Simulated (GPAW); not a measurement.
# Calculated records

```
! title: Angle-resolved view of monolayer T-PbI2, strain +3 %
! method: DFT, PBEsol, PAW datasets of GPAW, plane waves, scalar-relativistic
! program: GPAW 26.7.0
! settings of one run: cutoff 420 eV, 6×6×1 k-mesh, Fermi-Dirac occupations, smearing width 0.02 eV, gpaw pw, DOS method Gaussian, spectral half width 0.2 eV, supercell matrix ([1, 0, 0], [0, 1, 0], [0, 0, 1]), weights of the smooth orbitals' Fourier coefficients, renormalised
! cost: 2 runs, 2.1 min in all on 4 MPI ranks of Arm Neoverse V1, shared host (the runs of this entry)
! notes: Spin–orbit coupling is left out, which matters for the heavy atoms here. The affinity uses the Kohn–Sham gap, which is too small, so the true affinity is lower and the true ionisation potential usually higher.
! ionisation potential: 6.46 eV
! electron affinity (Kohn–Sham): 4.15 eV
CELL_PARAMETERS angstrom
4.69165 0.00000 0.00000
-2.34583 4.06309 0.00000
0.00000 0.00000 18.69781
ATOMIC_POSITIONS crystal
I 0.33333 0.66667 0.59475
Pb 0.00000 0.00000 0.50000
I 0.66667 0.33333 0.40525
```

[Logs are printed without paths, hosts, clocks, repeated set-up lines and the standing remarks that a program may print on its own settings, such as how far it seeks lower states.]

[Hosts, paths, dates, database ids (printed as entryN), source tags and the programs' standing remarks are cut or masked in the printed files.]

[Maps of the electrostatic potential energy from the unnamed code leave out the sawtooth potential of an applied field or a dipole correction, so their vacuum need not be flat; work functions include it.]
